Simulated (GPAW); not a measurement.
# Core-hole calculation of the S K edge in HfS2 (P-3m1)

Aim: the near-edge shape at the S K edge of HfS2 (P-3m1), and what the core hole does to it.

Main program and level: GPAW 26.7.0; X-ray absorption from dipole matrix elements to empty bands, plane-wave PAW LDA, without spin-orbit coupling.

## (1) The structure

The structure is trigonal, space group P-3m1 (No. 164). Conventional cell: a = 3.640 Å, b = 3.640 Å, c = 6.056 Å, α = 90.00°, β = 90.00°, γ = 120.00°. Nearest to Hf lie 6 S at 2.54 Å. Nearest to S lie 3 Hf at 2.54 Å. Farther neighbours and most contacts between anions are not listed.

## (2) The field without a hole

The ground state comes first: it tells whether the system has a gap, which decides how the excited electron is treated.

The input, scf.py:

```python
import numpy as np
from ase import Atoms
from ase.parallel import parprint, paropen
from gpaw import GPAW, PW, FermiDirac, Mixer, MixerDif, setup_paths
from gpaw.test import gen
setup_paths.insert(0, '.')
gen('S', name='nch1s', xcname='LDA', corehole=(1, 0, 0), write_xml=True)
from gpaw.mpi import world
world.barrier()

atoms = Atoms('HfS2',
    cell=[[3.63966418, 0, 0],
     [-1.81983209, 3.15204164, 0],
     [0, 0, 6.05556247]],
    scaled_positions=[[0, 0, 0],
     [0.33333333, 0.66666667, 0.23604795],
     [0.66666667, 0.33333333, 0.76395205]],
    pbc=True)
atoms.calc = calc = GPAW(legacy_gpaw=True, mode=PW(430, force_complex_dtype=True), xc='LDA', setups={1: 'nch1s'},
    kpts={'size': (8, 8, 4), 'gamma': True}, occupations=FermiDirac(0.05),
    charge=0, mixer=Mixer(0.1, 5, 50), maxiter=150,
    convergence={'density': 0.0001, 'eigenstates': 1e-6}, txt='scf.txt')
energy = atoms.get_potential_energy() + calc.get_reference_energy()
ef = calc.get_fermi_level()
out = dict(energy=energy, fermi=ef, forces=atoms.get_forces().tolist())
parprint(f'all-electron energy {energy:.4f} eV, Fermi level {ef:.4f} eV')
ev = np.array([[calc.get_eigenvalues(k, s) for k in range(len(calc.get_ibz_k_points()))] for s in range(calc.get_number_of_spins())])
out['homo'], out['lumo'], out['counts'] = ev[ev < ef].max(), ev[ev > ef].min(), sorted(set((ev < ef).sum((0, 2)).tolist()))
out['filled'] = (ev[:, 0] < ef).sum(1).tolist()
import json
with paropen('out.json', 'w') as f:
    json.dump(out, f)
```

On the command line:

```sh
$ OMP_NUM_THREADS=1 mpirun -n 4 gpaw python scf.py
```

Numbers of over 12 decimals in the logs are rounded to 6 here.

The log of the run:

```text
Input parameters:
  convergence: {density: 0.0001,
                eigenstates: 1e-06}
  kpts: {gamma: True,
         size: (8, 8, 4)}
  maxiter: 150
  mixer: {backend: pulay,
          beta: 0.1,
          method: separate,
          nmaxold: 5,
          weight: 50}
  mode: {ecut: 430.0,
         force_complex_dtype: True,
         name: pw}
  occupations: {fixmagmom: False,
                name: fermi-dirac,
                width: 0.05}
  setups: {1: nch1s}

Initialize ...

[... PAW data sets ...]

Reference energy: -431290.496375  # eV

Spin-paired calculation

[... convergence settings ...]
Symmetries present (total): 6
  [... symmetry matrices ...]

256 k-points: 8 x 8 x 4 Monkhorst-Pack grid + [1/16,1/16,1/8]
35 k-points in the irreducible part of the Brillouin zone
       k-points in crystal coordinates                weights
   0:     0.00000000    0.00000000    0.00000000          1/256
   1:     0.00000000    0.00000000    0.25000000          2/256
   2:     0.00000000    0.00000000    0.50000000          1/256
   3:     0.12500000    0.00000000   -0.25000000          6/256
   4:     0.12500000    0.00000000    0.00000000          6/256
   5:     0.12500000    0.00000000    0.25000000          6/256
   6:     0.12500000    0.00000000    0.50000000          6/256
   7:     0.25000000   -0.12500000    0.00000000          6/256
   8:     0.25000000   -0.12500000    0.25000000         12/256
   9:     0.25000000   -0.12500000    0.50000000          6/256
          ...
  34:     0.50000000    0.50000000    0.50000000          3/256

Wave functions: Plane wave expansion
  Cutoff energy: 430.000 eV
  Number of coefficients (min, max): 1395, 1422
  Pulay-stress correction: 0.000000 eV/Ang^3 (de/decut=0.000000)
  Using FFTW library
  Wavefunction extrapolation:
    Improved wavefunction reuse through dual PAW basis

Occupation numbers: Fermi-Dirac:
  width: 0.0500  # eV

Eigensolver
   Davidson(niter=2)

Densities:
  Coarse grid: 18*18*30 grid
  Fine grid: 36*36*60 grid
  Total Charge: 0.000000

Density mixing:
  Method: separate
  Backend: pulay
  Linear mixing parameter: 0.1
  old densities: 5
  Width of damping distribution: 1.1
  Damping of long wavelength oscillations: 50

[... Hamiltonian set-up ...]
Number of atoms: 3
Number of atomic orbitals: 21
Number of bands in calculation: 19
Number of valence electrons: 24
Bands to converge: occupied

... initialized

Initializing position-dependent things.

Density initialized from atomic densities
Creating initial wave functions:
  19 bands from LCAO basis set

            S

        S

       Hf

Atomic positions and initial magnetic moments

Positions:
   0 Hf     0.000000    0.000000    0.000000    ( 0.0000,  0.0000,  0.0000)
   1 S     -0.000000    2.101361    1.429403    ( 0.0000,  0.0000,  0.0000)
   2 S      1.819832    1.050681    4.626159    ( 0.0000,  0.0000,  0.0000)

Unit cell:
           periodic     x           y           z      points  spacing
  1. axis:    yes    3.639664    0.000000    0.000000    18     0.1751
  2. axis:    yes   -1.819832    3.152042    0.000000    18     0.1751
  3. axis:    yes    0.000000    0.000000    6.055562    30     0.2019

  Lengths:   3.639664   3.639664   6.055562
  Angles:   90.000000  90.000000 120.000000

Effective grid spacing dv^(1/3) = 0.1926

iter:   1   -23.196460
iter:   2   -22.874610   -1.17  -1.07
iter:   3   -22.449008   -1.49  -1.15
iter:   4   -22.401691   -2.09  -1.39
iter:   5   -22.451109   -1.61  -1.54
iter:   6   -22.396043   -2.59  -1.76
iter:   7   -22.390352   -2.90  -2.22
iter:   8   -22.389243c  -3.56  -2.64
iter:   9   -22.390019c  -3.49  -2.84
iter:  10   -22.389006c  -3.95  -2.66
iter:  11   -22.389012c  -5.07  -3.67
iter:  12   -22.389027c  -5.60  -3.72
iter:  13   -22.389017c  -6.60c -3.56
iter:  14   -22.389011c  -5.85  -3.72
iter:  15   -22.389011c  -7.17c -4.16c

Converged after 15 iterations.

Dipole moment: (-0.000000, 0.000000, -0.000000) |e|*Ang

Energy contributions relative to reference atoms: (reference = -431290.496375)

Kinetic:        +15.960202
Potential:      -18.934235
External:        +0.000000
XC:             -19.057557
Entropy (-ST):   -0.000002
Local:           -0.357421
SIC:             +0.000000
--------------------------
Free energy:    -22.389012
Extrapolated:   -22.389011

Showing only first 2 kpts
 Kpt  Band  Eigenvalues  Occupancy
  0    10      4.55566    1.99997
  0    11      4.55566    1.99997
  0    12      6.44415    0.00000
  0    13      6.44417    0.00000

  1    10      4.50955    1.99999
  1    11      4.50955    1.99999
  1    12      6.42901    0.00000
  1    13      6.42904    0.00000

Fermi level: 5.11649

Gap: 1.033 eV
Transition (v -> c):
  (s=0, k=4, n=11, [0.12, 0.00, 0.00]) -> (s=0, k=34, n=12, [0.50, 0.50, 0.50])
Direct/indirect transitions are different
Direct gap: 1.792 eV
Transition at: (s=0, k=10, n=11, [0.25, 0.00, -0.25])

Forces in eV/Ang:
  0 Hf   -0.00000    0.00000   -0.00000
  1 S     0.00000    0.00000   -0.21511
  2 S    -0.00000    0.00000    0.21511
Scalar-relativistic atomic LDA calculation for S (Sulfur, Z=16)
Core hole in 1s state (1s occupation: 2.0)
450 radial gridpoints.
|------------------------------------------------|
|------------------------------------------------|
[... the atom generator's iteration count ...]

Energy contributions:
-------------------------
Kinetic:     +398.923399
XC:           -24.210329
Potential:   -772.509196
-------------------------
Total:       -397.796126

state      eigenvalue         ekin         rmax
-----------------------------------------------
1s^2.0 :   -88.078630   121.519046        0.063
2s^2.0 :    -7.745453    18.438857        0.389
2p^6.0 :    -5.751715    17.606302        0.325
3s^2.0 :    -0.634959     2.788351        1.406
3p^4.0 :    -0.261139     1.948270        1.598
-----------------------------------------------
(units: Bohr and Hartree)

Generating PAW setup
Kinetic energy of the core from tauc = 386.637961197899
Cutoffs:
rc(s)=1.840
rc(p)=1.850
rc(d)=1.700
rc(vbar)=1.720
rc(comp)=1.430
rc(nct)=1.850

Kinetic energy of the core states: 385.553617
Charge: 0.0
Core electrons: 10.0
Valence electrons: 6.0
Pseudo-core charge: 0.059824
Shape function alpha=4.890
Pseudo-electron charge 6.430847
state    eigenvalue         norm
--------------------------------
3s(2) :    -0.634959     1.191395
*s    :     0.365041
3p(4) :    -0.261139     0.997058
*p    :     0.738861
*d    :     0.000000
--------------------------------

Diagonalizing with gridspacing h=0.050

state   all-electron     PAW
-------------------------------
3s:      -0.634959    -0.635587
3p:      -0.261139    -0.261554
*d:                    0.043150
*f:                    0.074695
-------------------------------
all-electron energy -431312.8854 eV, Fermi level 5.1165 eV
```

Wall time 7.5 s (4 MPI ranks of Intel Xeon Platinum 8375C at 2.90GHz (Ice Lake), shared host); peak memory 0.18 GiB; 29 s of CPU time.

The mesh shows a gap of 1.03 eV, so the hole is first treated in a charged cell, without the excited electron.

## (3) Spectrum without a core hole, S atom 2

This cheap baseline ignores the attraction of the hole: it shows the absorber's empty states as they are in the ground state. The data set with a hole of occupation 0 only carries the core orbital.

The absorber has 3 Hf at 2.54 Å (pyramidal, site symmetry 3m).

The input, xas.py:

```python
import numpy as np
from ase import Atoms
from ase.parallel import parprint, paropen
from gpaw import GPAW, PW, FermiDirac, Mixer, MixerDif, setup_paths
from gpaw.test import gen
setup_paths.insert(0, '.')
gen('S', name='nch1s', xcname='LDA', corehole=(1, 0, 0), write_xml=True)
from gpaw.mpi import world
world.barrier()

atoms = Atoms('HfS2',
    cell=[[3.63966418, 0, 0],
     [-1.81983209, 3.15204164, 0],
     [0, 0, 6.05556247]],
    scaled_positions=[[0, 0, 0],
     [0.33333333, 0.66666667, 0.23604795],
     [0.66666667, 0.33333333, 0.76395205]],
    pbc=True)
atoms.calc = calc = GPAW(legacy_gpaw=True, mode=PW(430, force_complex_dtype=True), xc='LDA', setups={1: 'nch1s'},
    kpts={'size': (8, 8, 4), 'gamma': True}, occupations=FermiDirac(0.02),
    charge=0, mixer=Mixer(0.1, 5, 50), maxiter=150,
    convergence={'density': 0.0001, 'eigenstates': 1e-6}, txt='scf.txt')
energy = atoms.get_potential_energy() + calc.get_reference_energy()
ef = calc.get_fermi_level()
out = dict(energy=energy, fermi=ef, forces=atoms.get_forces().tolist())
parprint(f'all-electron energy {energy:.4f} eV, Fermi level {ef:.4f} eV')
ev = np.array([[calc.get_eigenvalues(k, s) for k in range(len(calc.get_ibz_k_points()))] for s in range(calc.get_number_of_spins())])
out['homo'], out['lumo'], out['counts'] = ev[ev < ef].max(), ev[ev > ef].min(), sorted(set((ev < ef).sum((0, 2)).tolist()))
out['filled'] = (ev[:, 0] < ef).sum(1).tolist()

from ase.units import Ha
from gpaw.xas import dipole_matrix_elements
nb = int(calc.get_number_of_electrons() / 2) + 50
top, nb = nb, nb + 8 + nb // 12
nscf = calc.fixed_density(kpts={'size': (7, 7, 4), 'gamma': True}, nbands=nb,
    convergence={'bands': top, 'eigenstates': 5e-3}, maxiter=60, txt='nscf.txt')
cell = atoms.cell.array
ops = [cell.T @ U.T @ np.linalg.inv(cell.T) for U in nscf.wfs.kd.symmetry.op_scc]
filled = [12]  # bands filled in the ground state, by spin
E = np.arange(-25, 34, 0.1)
fwhm = np.interp(E, [4, 25], [0.9, 3.5])
Y, X, zero, highest = 0, 0, 1e9, 1e9
for spin in range(nscf.get_number_of_spins()):
    wfs = nscf.wfs
    mine = wfs.bd.get_slice()  # this rank's bands
    A = dipole_matrix_elements(wfs.setups[1])
    eps = np.zeros((wfs.kd.nibzkpts, nb))
    d = np.zeros((3, A.shape[1], wfs.kd.nibzkpts, nb), complex)
    for kpt in wfs.kpt_u:
        if kpt.s == spin and 1 in kpt.P_ani:
            eps[kpt.k, mine] = kpt.eps_n * Ha
            d[:, :, kpt.k, mine] = (kpt.weight * wfs.nspins / 2) ** 0.5 * np.inner(A, kpt.P_ani[1])
    world.sum(eps)
    world.sum(d)
    T = np.einsum('amkn,bmkn->abkn', d, d.conj()).real
    T = sum(np.einsum('ai,ijkn,bj->abkn', R, T, R) for R in ops) / len(ops)
    empty = np.ones_like(eps, bool) & (np.arange(nb) >= filled[spin])
    zero, highest = min(zero, eps[empty].min()), min(highest, eps[:, top - 1].min())
    lines = [(eps, T, empty)] if spin == 0 else lines + [(eps, T, empty)]
for eps, T, empty in lines:
    f = np.einsum('aakn->akn', T).reshape(3, -1)
    x = eps.ravel() - zero
    w = np.interp(x, E, fwhm) / 2.35482
    g = np.exp(-0.5 * ((E[:, None] - x) / w) ** 2) / (w * (2 * np.pi) ** 0.5)
    Y = Y + (f * empty.ravel()) @ g.T
    X = X + (f * ~empty.ravel()) @ g.T
out.update(E=E.round(2).tolist(), xas=Y.tolist(), xes=X.tolist(), zero=zero, valid=highest - zero, nk=len(eps), nb=nb)
for i in range(0, len(E), 10):
    parprint(f'{E[i]:7.2f}', *(f'{v:10.3e}' for v in Y[:, i]))
import json
with paropen('out.json', 'w') as f:
    json.dump(out, f)
```

On the command line:

```sh
$ OMP_NUM_THREADS=1 mpirun -n 4 gpaw python xas.py
```

The log of the run:

```text
Input parameters:
  convergence: {density: 0.0001,
                eigenstates: 1e-06}
  kpts: {gamma: True,
         size: (8, 8, 4)}
  maxiter: 150
  mixer: {backend: pulay,
          beta: 0.1,
          method: separate,
          nmaxold: 5,
          weight: 50}
  mode: {ecut: 430.0,
         force_complex_dtype: True,
         name: pw}
  occupations: {fixmagmom: False,
                name: fermi-dirac,
[...]
*p    :     0.738861
*d    :     0.000000
--------------------------------

Diagonalizing with gridspacing h=0.050

state   all-electron     PAW
-------------------------------
3s:      -0.634959    -0.635587
3p:      -0.261139    -0.261554
*d:                    0.043150
*f:                    0.074695
-------------------------------
all-electron energy -431312.8854 eV, Fermi level 5.1037 eV
[...]
32.00  3.286e-06  3.286e-06  3.244e-06
  33.00  3.732e-06  3.732e-06  3.535e-06
[key lines of the parts left out:]
Converged after 15 iterations.
Dipole moment: (-0.000000, 0.000000, -0.000000) |e|*Ang
Free energy:    -22.389012
Fermi level: 5.10367
```

Elapsed: 13 s, on 4 MPI ranks; peak memory 0.22 GiB; 50 s of CPU time.

The S K spectrum, S atom 2, no core hole (energy from the lowest empty level; intensity scaled to a mean of 1 over the first 20 eV; polarised curves are means over the symmetry-equivalent atoms):

```
E (eV)  isotropic  ε ⊥ c  ε ∥ c
  -2.0       0.00   0.00   0.00
  -1.5       0.00   0.00   0.00
  -1.0       0.00   0.00   0.01
  -0.5       0.05   0.01   0.12
   0.0       0.24   0.10   0.52
   0.5       0.57   0.38   0.97
   1.0       0.80   0.68   1.03
   1.5       0.79   0.80   0.76
   2.0       0.99   0.96   1.06
   2.5       1.03   0.93   1.24
   3.0       0.55   0.48   0.70
   3.5       0.37   0.45   0.23
   4.0       0.96   1.23   0.44
   4.5       1.35   1.70   0.64
   5.0       1.14   1.33   0.75
   5.5       0.98   0.94   1.07
   6.0       1.23   1.10   1.48
   6.5       1.46   1.37   1.65
   7.0       1.32   1.33   1.31
   7.5       1.15   1.20   1.07
   8.0       1.20   1.20   1.18
   8.5       1.36   1.33   1.44
   9.0       1.53   1.51   1.58
   9.5       1.61   1.65   1.53
  10.0       1.59   1.67   1.43
  10.5       1.50   1.57   1.36
  11.0       1.33   1.37   1.24
  11.5       1.08   1.10   1.03
  12.0       0.85   0.86   0.82
  12.5       0.72   0.74   0.69
  13.0       0.69   0.72   0.65
  13.5       0.71   0.74   0.66
  14.0       0.75   0.78   0.69
  14.5       0.78   0.81   0.72
  15.0       0.82   0.85   0.76
  15.5       0.85   0.87   0.82
  16.0       0.89   0.88   0.90
  16.5       0.91   0.87   0.98
  17.0       0.92   0.86   1.04
  17.5       0.92   0.86   1.06
  18.0       0.92   0.86   1.04
  18.5       0.91   0.87   1.00
  19.0       0.90   0.88   0.94
  19.5       0.88   0.88   0.88
  20.0       0.86   0.88   0.83
  20.5       0.85   0.87   0.79
  21.0       0.83   0.85   0.78
  21.5       0.80   0.82   0.77
  22.0       0.78   0.78   0.78
  22.5       0.75   0.74   0.79
  23.0       0.73   0.70   0.78
  23.5       0.70   0.68   0.76
  24.0       0.68   0.66   0.73
  24.5       0.67   0.66   0.70
  25.0       0.67   0.67   0.68
  25.5       0.68   0.69   0.67
  26.0       0.70   0.71   0.68
  26.5       0.72   0.73   0.70
  27.0       0.73   0.74   0.71
  27.5       0.74   0.74   0.73
  28.0       0.74   0.74   0.74
  28.5       0.74   0.73   0.75
  29.0       0.75   0.73   0.77
  29.5       0.77   0.75   0.80
  30.0       0.80   0.78   0.84
  30.5       0.85   0.83   0.89
  31.0       0.91   0.90   0.94
  31.5       0.98   0.97   0.99
  32.0       1.05   1.05   1.04
```

Main maxima below 24 eV (height): 2.3 eV (1.08), 4.5 eV (1.35), 6.5 eV (1.46), 9.6 eV (1.61) and 17.5 eV (0.92). A K edge sees empty p states; the first features are S p mixed into the empty d states of the Hf neighbours, and the broad ones above probably into the cations' higher empty bands.

The same matrix elements for filled bands give the S K emission of S atom 2 (ground-state approximation; energy from the lowest empty level, largest value 1):

```
E (eV)  emission
-24.00      0.00
-23.25      0.00
-22.50      0.00
-21.75      0.00
-21.00      0.00
-20.25      0.00
-19.50      0.00
-18.75      0.00
-18.00      0.00
-17.25      0.00
-16.50      0.00
-15.75      0.00
-15.00      0.00
-14.25      0.00
-13.50      0.00
-12.75      0.01
-12.00      0.00
-11.25      0.00
-10.50      0.00
 -9.75      0.00
 -9.00      0.00
 -8.25      0.00
 -7.50      0.00
 -6.75      0.00
 -6.00      0.11
 -5.25      0.36
 -4.50      0.63
 -3.75      0.90
 -3.00      0.89
 -2.25      0.84
 -1.50      0.47
 -0.75      0.08
  0.00      0.00
  0.75      0.00
  1.50      0.00
  2.25      0.00
  3.00      0.00
```

Emission maxima: -3.4 eV (1.00).

## (4) Supercell without a hole, the energy reference

The photon energy needs a difference of total energies, so the cell and mesh of the coming hole run are first run without a hole.

Changes to scf.py since step 2:

```diff
@@ -10,12 +10,18 @@
 
-atoms = Atoms('HfS2',
-    cell=[[3.63966418, 0, 0],
-     [-1.81983209, 3.15204164, 0],
-     [0, 0, 6.05556247]],
+atoms = Atoms('Hf3S6',
+    cell=[[0, -6.30408328, 0],
+     [5.45949627, -3.15204164, 0],
+     [-1.81983209, 3.15204164, 6.05556247]],
     scaled_positions=[[0, 0, 0],
-     [0.33333333, 0.66666667, 0.23604795],
-     [0.66666667, 0.33333333, 0.76395205]],
+     [0.33333333, 0.33333333, 0],
+     [0.66666667, 0.66666667, 0],
+     [0.74534932, 0.07868265, 0.23604795],
+     [0.07868265, 0.41201598, 0.23604795],
+     [0.41201598, 0.74534932, 0.23604795],
+     [0.92131735, 0.58798402, 0.76395205],
+     [0.25465068, 0.92131735, 0.76395205],
+     [0.58798402, 0.25465068, 0.76395205]],
     pbc=True)
-atoms.calc = calc = GPAW(legacy_gpaw=True, mode=PW(430, force_complex_dtype=True), xc='LDA', setups={1: 'nch1s'},
-    kpts={'size': (8, 8, 4), 'gamma': True}, occupations=FermiDirac(0.05),
+atoms.calc = calc = GPAW(legacy_gpaw=True, mode=PW(430, force_complex_dtype=True), xc='LDA', setups={3: 'nch1s'},
+    kpts={'size': (4, 4, 4), 'gamma': True}, occupations=FermiDirac(0.02),
     charge=0, mixer=Mixer(0.1, 5, 50), maxiter=150,
```

On the command line:

```sh
$ OMP_NUM_THREADS=1 mpirun -n 4 gpaw python scf.py
```

The log of the run:

```text
Input parameters:
  convergence: {density: 0.0001,
                eigenstates: 1e-06}
  kpts: {gamma: True,
         size: (4, 4, 4)}
  maxiter: 150
  mixer: {backend: pulay,
          beta: 0.1,
          method: separate,
          nmaxold: 5,
          weight: 50}
  mode: {ecut: 430.0,
         force_complex_dtype: True,
         name: pw}
  occupations: {fixmagmom: False,
                name: fermi-dirac,
[...]
3s(2) :    -0.634959     1.191395
*s    :     0.365041
3p(4) :    -0.261139     0.997058
*p    :     0.738861
*d    :     0.000000
--------------------------------

Diagonalizing with gridspacing h=0.050

state   all-electron     PAW
-------------------------------
3s:      -0.634959    -0.635587
3p:      -0.261139    -0.261554
*d:                    0.043150
*f:                    0.074695
-------------------------------
all-electron energy -1293938.6615 eV, Fermi level 5.0896 eV
[key lines of the parts left out:]
Converged after 14 iterations.
Dipole moment: (0.000000, -0.000000, -0.000000) |e|*Ang
Free energy:    -67.172362
Fermi level: 5.08965
```

Run time: 30 s. Hardware: 4 MPI ranks; peak memory 0.28 GiB.

Reference energy: -1293938.661 eV with the cores included.

(Part 1 of 3 ends here.)

[Banner, clock and machine lines of the logs are left out without a mark of their own.]

[Logs are printed without paths, hosts, clocks, repeated set-up lines and the standing remarks that a program may print on its own settings, such as how far it seeks lower states.]

[Hosts, paths, dates, database ids (printed as entryN), source tags and the programs' standing remarks are cut or masked in the printed files.]

[Lists of maxima count a maximum above −3 eV only where it reaches 4 % of the highest in the window and stands out from its surroundings by 2 % of it (1.5 % where it reaches 55 %); shoulders and weaker maxima are passed over, and of the rest the first, up to two pre-edge ones and the few strongest are named.]
